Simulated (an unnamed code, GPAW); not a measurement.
# Optical response of a layer of PtSeS (model structure), part 2 of 2

Wanted: the polarisability per area and the absorbance of a PtSeS (model structure) sheet. The cell was made here by substitution or stacking, whether or not such a phase is known. The cell is first relaxed with the unnamed code.

GPAW 26.7.0; DFT, LDA, plane-wave PAW (GPAW data sets), scalar-relativistic, RPA, optical limit.

So far: Set-up; Relaxation.

## (3) Ground state

The self-consistent density comes first; it also tells whether there is a gap, which decides the occupations and the need for a Drude term.

This step: DFT, LDA, plane-wave PAW (GPAW data sets), scalar-relativistic, ground state (GPAW 26.7.0).

The cell differs from the one that the last finished run ended in (c 28.680 → 18.531 Å).

gs.py

```python
from ase import Atoms
from ase.dft.bandgap import bandgap
from gpaw import GPAW, PW, FermiDirac

atoms = Atoms(['Pt', 'Se', 'S'],
              cell=[[3.589883910727, 0.000000002922, 0.000000000000],
                    [-1.794941957894, 3.108930661866, 0.000000000000],
                    [0.000000000000, 0.000000000000, 18.531000000000]],
              scaled_positions=[[0.333333333333, 0.666666666667, 0.503669689200],
                                [0.666666666667, 0.333333333333, 0.432279229500],
                                [0.000000000000, 1.000000000000, 0.567720770500]],
              pbc=[True, True, False])
atoms.calc = GPAW(mode=PW(450), xc='LDA', kpts={'size': (7, 7, 1), 'gamma': True},
                  occupations=FermiDirac(0.05), maxiter=150, txt='gs.txt')
print('energy (eV)', atoms.get_potential_energy())
print('Fermi level (eV)', atoms.calc.get_fermi_level())
print('valence electrons', atoms.calc.get_number_of_electrons())
print('gap (eV)', bandgap(atoms.calc, output=None)[0])
print('direct gap (eV)', bandgap(atoms.calc, direct=True, output=None)[0])
atoms.calc.write('gs.gpw')
```

Command:

```console
> OMP_NUM_THREADS=1 python gs.py
```

Numbers of over 12 decimals in the logs are rounded to 6 here.

Log:

```text
__  _  _
 | _ |_)|_||  |
 |__||  | ||/\| - 26.7.0

Versions:
  Python: 3.12.14
  ASE:    3.29.0
  Numpy:  2.5.5
  Scipy:  1.18.1
  Libxc:  7.0.0

Input parameters:
  mode=PW(ecut=450.000000),
  kpts=MonkhorstPack(size=(7, 7, 1), gamma=True),
  maxiter=150,
  occupations=Occupations(name='fermi-dirac', width=0.05, fixmagmom=False),
  xc=XC(name='LDA')

Diagonalizing LCAO Hamiltonian
Converting LCAO to pw mode

         S

            Pt

                Se

Atoms  # Å, Bohr magnetons
|   | symbol |         x |        y |         z |    initial magnetic moments |
| 0 |     Pt | -0.000000 | 2.072620 |  9.333503 | ( 0.0000,  0.0000,  0.0000) |
| 1 |     Se |  1.794942 | 1.036310 |  8.010566 | ( 0.0000,  0.0000,  0.0000) |
| 2 |      S | -1.794942 | 3.108931 | 10.520434 | ( 0.0000,  0.0000,  0.0000) |

Unit cell  # Å
| periodic |         x |        y |         z |   lengths |     angles |
|      yes |  3.589884 | 0.000000 |  0.000000 |  3.589884 |  90.000000 |
|      yes | -1.794942 | 3.108931 |  0.000000 |  3.589884 |  90.000000 |
|       no |  0.000000 | 0.000000 | 18.531000 | 18.531000 | 120.000000 |

Number of symmetries: 6
Symmetry operations  # r_c * U_cc + t_c -> r_c
|   | kind |            matrix            |
| 0 |  σ   |  1, 1, 0,  0,-1, 0,  0, 0, 1 |
| 1 |  E   |  1, 0, 0,  0, 1, 0,  0, 0, 1 |
| 2 |  C3  |  0, 1, 0, -1,-1, 0,  0, 0, 1 |
| 3 |  σ   |  0,-1, 0, -1, 0, 0,  0, 0, 1 |
| 4 |  σ   | -1, 0, 0,  1, 1, 0,  0, 0, 1 |
| 5 |  C3  | -1,-1, 0,  1, 0, 0,  0, 0, 1 |

BZ-sampling:
  Number of BZ points: 49
  Number of IBZ points: 8

  Monkhorst-Pack size: [7, 7, 1]
  Monkhorst-Pack shift: [0, 0, 0]

K-points  # in reciprocal-cell coordinates
|   |                                coordinates |     weight |
| 0 | (  0.00000000,   0.00000000,   0.00000000) | 0.02040816 |
| 1 | (  0.14285714,   0.00000000,   0.00000000) | 0.12244898 |
| 2 | (  0.28571429,  -0.14285714,   0.00000000) | 0.12244898 |
| 3 | (  0.28571429,   0.00000000,   0.00000000) | 0.12244898 |
| 4 | (  0.42857143,  -0.14285714,   0.00000000) | 0.24489796 |
| 5 | (  0.42857143,   0.00000000,   0.00000000) | 0.12244898 |
| 6 | (  0.42857143,   0.28571429,   0.00000000) | 0.12244898 |
| 7 | (  0.42857143,   0.42857143,   0.00000000) | 0.12244898 |

Plane wave coefficients: 4494
Cutoff: 450.000000 eV

Spin-components: 1 (collinear spins)
Bands:           20
Projectors:      16
Spin-degeneracy: 2
Datatype:        complex128

Parallelization:
  kpt:    1
  domain: 1
  band:   1

Density:
  Valence electrons: 28.0
  Components: 1
  Grid points: [18 18 96]
  Charge: 0.0  # |e|

Potential:
  Grid points: [18 18 96]

species:
  Pt:
    name:    Platinum
    id:
    Z:       78.0
    valence: 16
    core:    62
    charge:  0.0  # [|e|]
    compensation charges:
      type: gauss
      rc: 0.41  # [Å]
      lmax: 2
    cutoffs:
      filter: 2.26  # [Å]
      core: 2.26  # [Å]
    projectors
    | kind |    occ | energy [eV] | rcut [Å] |
    |   6s |  1.000 |      -5.930 |    1.307 |
    |   5p |  6.000 |     -56.318 |    1.371 |
    |   6p |  0.000 |      -0.962 |    1.371 |
    |   5d |  9.000 |      -6.387 |    1.307 |
    |    s |        |      21.281 |    1.307 |
    |    d |        |      20.825 |    1.307 |

    Using partial waves for Pt as LCAO basis

  Se:
    name:    Selenium
    id:
    Z:       34.0
    valence: 6
    core:    28
    charge:  0.0  # [|e|]
    compensation charges:
      type: gauss
      rc: 0.27  # [Å]
      lmax: 2
    cutoffs:
      filter: 1.77  # [Å]
      core: 2.67  # [Å]
    projectors
    | kind |    occ | energy [eV] | rcut [Å] |
    |   4s |  2.000 |     -17.472 |    0.847 |
    |   4p |  4.000 |      -6.656 |    1.005 |
    |    s |        |       9.739 |    0.847 |
    |    p |        |      20.555 |    1.005 |
    |    d |        |       0.000 |    0.847 |

    Using partial waves for Se as LCAO basis

  S:
    name:    Sulfur
    id:
    Z:       16.0
    valence: 6
    core:    10
    charge:  0.0  # [|e|]
    compensation charges:
      type: gauss
      rc: 0.24  # [Å]
      lmax: 2
    cutoffs:
      filter: 1.77  # [Å]
      core: 1.66  # [Å]
    projectors
    | kind |    occ | energy [eV] | rcut [Å] |
    |   3s |  2.000 |     -17.278 |    0.974 |
    |   3p |  4.000 |      -7.106 |    0.979 |
    |    s |        |       9.933 |    0.974 |
    |    p |        |      20.105 |    0.979 |
    |    d |        |       0.000 |    0.900 |

    Using partial waves for S as LCAO basis

Reference energy: -576938.506453  # eV

eigensolver:
  PPCG
  Converge bands: occupied
  niter=2

density mixing:
  MSR1-Mixer
  Pratt-step length: 0.05
  Maximum mixing coefficient: 0.75
  Old densities: 10
  SVD Regularization: 0.005
  Good broyden scale: 1.0
  Trust region scale: 1.0
  Backstep threshold: 4.0
  History deletion threshold: 6.0
  Fourier metric: weight=20.0, sigma=0.015

occupation numbers:
  Fermi-Dirac:
    width: 0.0500  # eV

poisson solver:
  ecut: 3600.000000  # eV

xc functional:
  name: None

convergence criteria:
- Maximum [total energy] change in last 3 cyles: 0.0005 eV / valence electron
- Maximum integral of absolute [dens]ity change: 0.0001 electrons / valence electron
- Maximum integral of absolute [eigenst]ate change: 4e-08 eV^2 / valence electron
maximum number of iterations: 150

SCF iterations
|iter     |      energy | eigst |  dens |
|iter:   1||  -18.998551 | +0.28 |       |
|iter:   2||  -18.608632 | -1.15 | -1.10 |
|iter:   3||  -17.770446 | -1.08 | -1.15 |
|iter:   4||  -17.735013 | -2.35 | -1.69 |
|iter:   5||  -17.753198 | -2.28 | -1.90 |
|iter:   6||  -17.712408 | -2.51 | -1.88 |
|iter:   7||  -17.712121 | -3.97 | -2.78 |
|iter:   8||  -17.712092c| -4.56 | -3.16 |
|iter:   9||  -17.712094c| -5.21 | -3.90 |
|iter:  10||  -17.712095c| -5.70 | -4.61c|
|iter:  11||  -17.712095c| -6.19 | -4.87c|
|iter:  12||  -17.712095c| -6.64 | -5.32c|
|iter:  13||  -17.712095c| -7.12 | -6.06c|
|iter:  14||  -17.712095c| -7.46c| -6.35c|

Converged in 14 steps
Energy contributions relative to reference atoms: (reference = -576938.506453)

Energy contributions:
  Kinetic:           6.696103
  Coulomb:          -8.495914
  Zero:             -0.548694
  External:          0.000000
  Xc:              -15.363590
  Entropy:          -0.000000
  Spinorbit:         0.000000
  ----------------------------
  Free energy:     -17.712095
  Extrapolated:    -17.712095

dipole moment: (-6.047528, -9.792456, -0.057027)  # |e|*Ang

Fermi level: -1.748
Eigenvalues  # (at kpt = [0.000, 0.000, 0.000])
| band index |      eig [eV] | occ [0-2] |
|          0 |       -55.553 |     2.000 |
|        ... |               |           |
|          6 |        -8.226 |     2.000 |
|          7 |        -7.979 |     2.000 |
|          8 |        -5.664 |     2.000 |
|          9 |        -5.663 |     2.000 |
|         10 |        -3.790 |     2.000 |
|         11 |        -3.220 |     2.000 |
|         12 |        -2.702 |     2.000 |
|         13 |        -2.702 |     2.000 |
|         14 |         0.649 |     0.000 |
|         15 |         0.649 |     0.000 |
|         16 |         2.325 |     0.000 |
|         17 |         2.984 |     0.000 |
|         18 |         3.424 |     0.000 |
|         19 |         3.635 |     0.000 |

Gap: 1.618 eV
Transition (v -> c):
  (s=0, k=2, n=13, [0.29, -0.14, 0.00]) -> (s=0, k=6, n=14, [0.43, 0.29, 0.00])
Direct/indirect transitions are different
Direct gap: 1.807 eV
Transition at: (s=0, k=2, n=13, [0.29, -0.14, 0.00])
vacuum-level: 3.610  # V

--- standard output ---
energy (eV) -17.712095
Fermi level (eV) -1.748242
valence electrons 28.0
gap (eV) 1.618321
direct gap (eV) 1.806686
```

Numbers from this step:

| Item | Value |
| --- | --- |
| energy | -17.71 eV |
| Fermi energy | -1.748 eV |
| gap on the k-mesh | 1.618 eV |
| direct gap on the mesh | 1.807 eV |
| electrons | 28 |

There is a gap, 1.62 eV on this mesh (points off the mesh can give less), so no carriers' term is needed.

## (4) Bands for the response

The response needs many more empty bands than the density does.

This step: DFT, LDA, plane-wave PAW (GPAW data sets), scalar-relativistic, bands at fixed density (GPAW 26.7.0).

nscf.py

```python
from ase.dft.bandgap import bandgap
from gpaw import GPAW, FermiDirac

calc = GPAW('gs.gpw').fixed_density(kpts={'size': (18, 18, 1), 'gamma': True}, nbands=56, convergence={'bands': 50},
                                    occupations=FermiDirac(0.001), txt='nscf.txt')
print('gap (eV)', bandgap(calc, output=None)[0])
print('direct gap (eV)', bandgap(calc, direct=True, output=None)[0])
print('top band over the Fermi level (eV)', min(calc.get_eigenvalues(kpt=k)[49] for k in range(len(calc.get_ibz_k_points()))) - calc.get_fermi_level())
calc.write('full.gpw', mode='all')
```

Command:

```console
> OMP_NUM_THREADS=1 python nscf.py
```

Log:

```text
Diagonalizing LCAO Hamiltonian
Converting LCAO to pw mode
convergence criteria:
- Maximum integral of absolute [eigenst]ate change: 4e-08 eV^2 / valence electron
maximum number of iterations: 150

SCF iterations
|iter     |      energy | eigst |  dens |
|iter:   1||             | +3.45 |       |
|iter:   2||             | +2.04 |       |
|iter:   3||             | +1.10 |       |
|iter:   4||             | -0.04 |       |
|iter:   5||             | -1.07 |       |
|iter:   6||             | -1.96 |       |
|iter:   7||             | -2.73 |       |
|iter:   8||             | -3.48 |       |
|iter:   9||             | -4.14 |       |
|iter:  10||             | -4.75 |       |
|iter:  11||             | -5.28 |       |
|iter:  12||             | -5.78 |       |
|iter:  13||             | -6.32 |       |
|iter:  14||             | -6.84 |       |
|iter:  15||             | -7.32 |       |
|iter:  16||             | -7.73c|       |
SCF steps: 16
  __  _  _
 | _ |_)|_||  |
 |__||  | ||/\| - 26.7.0

Versions:
  Python: 3.12.14
  ASE:    3.29.0
  Numpy:  2.5.5
  Scipy:  1.18.1
  Libxc:  7.0.0

Input parameters:
  mode=PW(ecut=450.000000),
  convergence={'bands': 50},
  gpts=array([18, 18, 96]),
  kpts=MonkhorstPack(size=(18, 18, 1), gamma=True),
  maxiter=150,
  nbands=56,
  occupations=Occupations(name='fermi-dirac', width=0.001, fixmagmom=False),
  parallel={},
  xc=XC(name='LDA')

--- standard output ---
gap (eV) 1.502290
direct gap (eV) 1.606202
top band over the Fermi level (eV) 18.104823
```

Numbers from this step:

| Item | Value |
| --- | --- |
| gap on the k-mesh | 1.502 eV |
| direct gap on the mesh | 1.606 eV |

## (5) Dielectric function, RPA

Transitions between filled and empty bands, summed over the zone, give the optical response, so mesh, band count and broadening shape it.

The induced potential is part of this response.

This step: DFT, LDA, plane-wave PAW (GPAW data sets), scalar-relativistic, RPA, optical limit (GPAW 26.7.0).

df.py

```python
from gpaw.response.df import DielectricFunction

df = DielectricFunction('full.gpw', frequencies={'type': 'nonlinear', 'domega0': 0.03, 'omega2': 8},
                        ecut=50,
                        eta=0.05,
                        nbands=50,
                        truncation='2D',
                        txt='df.txt')
for direction in ['x', 'z']:
    df.get_polarizability(xc='RPA', direction=direction, filename=f'df_{direction}.csv')
```

Command:

```console
> OMP_NUM_THREADS=1 python df.py
```

Log:

```text
Using integrator: PointIntegrator
NonLinearFrequencyDescriptor(from 0.000 to 75.033 eV, 513 points)
Nonperiodic BCs:  [False False  True]
Using integrator: PointIntegrator
NonLinearFrequencyDescriptor(from 0.000 to 75.033 eV, 513 points)
Nonperiodic BCs:  [False False  True]

Calculating chi0 body with:
    Ground state adapter containing:
    Number of spins: 1
    Number of kpoints: 324
    Number of irreducible kpoints: 37
    Number of completely occupied states: 14
    Number of partially occupied states: 14

    Linear response parametrization:
    q_c: [0.0, 0.0, 0.0]
    Number of frequency points: 513
    Planewave cutoff: 50.0
    Number of bands: 50
    Number of planewaves: 153
    Broadening (eta): 0.05

Integrating chi0 body.

Symmetries of q_c:
    Direct symmetries (Uq -> q): 6
    Indirect symmetries (TUq -> q): 6
In total 12 allowed symmetries.

37 groups of equivalent kpoints. 88.580247% reduction.

Integral kind: spectral function

Calculating chi0 optical extensions with:
    Ground state adapter containing:
    Number of spins: 1
    Number of kpoints: 324
    Number of irreducible kpoints: 37
    Number of completely occupied states: 14
    Number of partially occupied states: 14

    Linear response parametrization:
    Number of frequency points: 513
    Planewave cutoff: 50.0
    Number of bands: 50
    Number of planewaves: 153
    Broadening (eta): 0.05
Integrating chi0 head and wings.

Symmetries of q_c:
    Direct symmetries (Uq -> q): 6
    Indirect symmetries (TUq -> q): 6
In total 12 allowed symmetries.

37 groups of equivalent kpoints. 88.580247% reduction.

Integral kind: spectral function wings
```

Numbers from this step:

- static polarisability along x: 6.381 Å

Some rows of df_x.csv (energy; Re and Im without local fields; Re and Im with them):

```text
0.000000, 7.172949, 0.000000, 6.381360, 0.000000
0.460735, 7.434494, 0.060011, 6.603576, 0.050933
0.943989, 8.508873, 0.184288, 7.511857, 0.155172
1.451455, 12.895854, 1.133376, 11.154826, 0.927285
1.984998, 7.773671, 10.865423, 6.916354, 9.173856
2.546682, 1.060800, 5.392742, 0.790689, 4.627884
3.138794, -2.830936, 5.912411, -1.863174, 5.951102
3.763875, -0.580199, 4.620908, 0.003501, 4.429366
4.424758, 0.028185, 2.794231, 0.221719, 2.689112
5.124608, -0.060415, 2.167691, 0.002050, 2.247646
5.866977, 1.651599, 2.366985, 1.350406, 2.191763
6.655862, 0.322902, 3.492519, 0.551174, 3.327412
7.495775, -0.840053, 3.508634, -0.751484, 3.559666
8.391833, -1.479322, 1.174743, -1.608498, 1.141997
9.349861, -0.617810, 0.985783, -0.762121, 0.823907
10.376517, -0.431986, 1.402390, -0.477260, 1.067403
11.479449, -0.235825, 1.532133, -0.207373, 1.130609
12.667487, -0.983724, 1.639114, -0.591037, 1.308446
13.950874, -1.016811, 0.892386, -0.829137, 0.735988
15.341572, -0.984632, 0.593189, -0.587503, 0.544178
16.853625, -0.774854, 0.349026, -0.598147, 0.468529
```

The absorbance of the free sheet, E ∥ x has structure finer than the step of the table below, so its rows give means over 0.5 eV, whole bins alone (the curve runs from 0 to 18.0 eV). Peaks (eV: height): 1.84: 13.7, 2.24: 14.3, 3.06: 13.6, 3.34: 11.6, 6.49: 16.7, 6.99: 15.2, 7.61: 16.2.

Sum at mesh points, not converged in k; values under the direct gap are tails of Lorentzian lines. Table of absorbance of the free sheet, E ∥ x by photon energy; means over each step:

photon energy (eV), absorbance of the free sheet, E ∥ x (%) and a bar:
```
      0.5        0.0 
      1.0        0.1 
      1.5        2.9 ######
      2.0       12.2 ##########################
      2.5        9.5 ####################
      3.0       11.1 ########################
      3.5        9.1 ###################
      4.0        9.0 ###################
      4.5        7.3 ################
      5.0        5.7 ############
      5.5        6.4 ##############
      6.0        8.4 ##################
      6.5       13.1 ############################
      7.0       14.0 ##############################
      7.5       13.6 #############################
      8.0        9.3 ####################
      8.5        6.1 #############
      9.0        4.5 ##########
      9.5        4.9 ##########
     10.0        5.9 #############
     10.5        6.4 ##############
     11.0        6.3 #############
     11.5        7.9 #################
     12.0        8.9 ###################
     12.5        8.9 ###################
     13.0        8.2 ##################
     13.5        7.0 ###############
     14.0        6.2 #############
     14.5        5.4 ############
     15.0        4.8 ##########
     15.5        5.2 ###########
     16.0        4.9 ###########
     16.5        5.0 ###########
     17.0        4.9 ##########
     17.5        4.6 ##########
```

The Im polarisability per area has structure finer than the step of the table below, so its rows give means over 0.5 eV, whole bins alone (the curve runs from 0 to 18.0 eV). Peaks (eV: height): E ∥ x 1.84: 13.6, 2.21: 12.0, 3.06: 8.10, 6.49: 4.90; E ∥ z 2.51: 0.0984, 4.38: 0.0776, 8.09: 0.184, 13.25: 0.267, 14.77: 0.301, 17.94: 0.380.

Sum at mesh points, not converged in k; values under the direct gap are tails of Lorentzian lines. Im polarisability per area against photon energy; means over each step:

```csv
photon energy (eV),E ∥ x (Å),E ∥ z (Å)
0.5,0.0585,3.3e-4
1.0,0.194,8.6e-4
1.5,3.01,0.00531
2.0,11.0,0.0339
2.5,6.73,0.0708
3.0,6.58,0.0431
3.5,4.54,0.0380
4.0,3.92,0.0635
4.5,2.74,0.0626
5.0,1.88,0.0180
5.5,1.98,0.0183
6.0,2.42,0.0722
6.5,3.68,0.121
7.0,3.68,0.125
7.5,3.33,0.120
8.0,2.05,0.142
8.5,1.20,0.113
9.0,0.816,0.117
9.5,0.846,0.122
10.0,0.994,0.118
10.5,1.03,0.109
11.0,0.956,0.128
11.5,1.18,0.151
12.0,1.29,0.147
12.5,1.23,0.172
13.0,1.09,0.241
13.5,0.880,0.220
14.0,0.745,0.219
14.5,0.619,0.264
15.0,0.532,0.249
15.5,0.556,0.233
16.0,0.512,0.207
16.5,0.497,0.224
17.0,0.475,0.249
17.5,0.431,0.329
```

## (6) What came out

```yaml
static_polarisability_along_x: 6.38 Å
```

In words: At this level (LDA, RPA) the PtSeS sheet has a static in-plane polarisability of 6.38 Å and absorbs 14.2 % of green light at normal incidence. On the mesh the gap is 1.50 eV and the least direct gap 1.61 eV, so on this mesh the band edges lie at different points. Excitons and phonon-assisted transitions are missing; LDA gaps are as a rule too small, which pulls the onset down and the polarisability up. Spin-orbit coupling is left out although heavy atoms are present. The curves end at 18 eV, about where the summed bands run out. GPAW gives the polarisability directly, with the Coulomb interaction cut off across the sheet. In this version of GPAW the matrix elements of the optical limit are incomplete, which can lower ε − 1 by up to a tenth where first-row anions or d states rule, and shift it by more in d metals. The sum runs over mesh points 0.11 Å⁻¹ apart with no interpolation, so peaks are partly noise of the mesh and static values carry its error.

[Machine, clock and banner lines and Python warnings are left out of the logs.]

[Logs are printed without paths, hosts, clocks, repeated set-up lines and the standing remarks that a program may print on its own settings, such as how far it seeks lower states.]

[Hosts, paths, dates, database ids (printed as entryN), source tags and the programs' standing remarks are cut or masked in the printed files.]
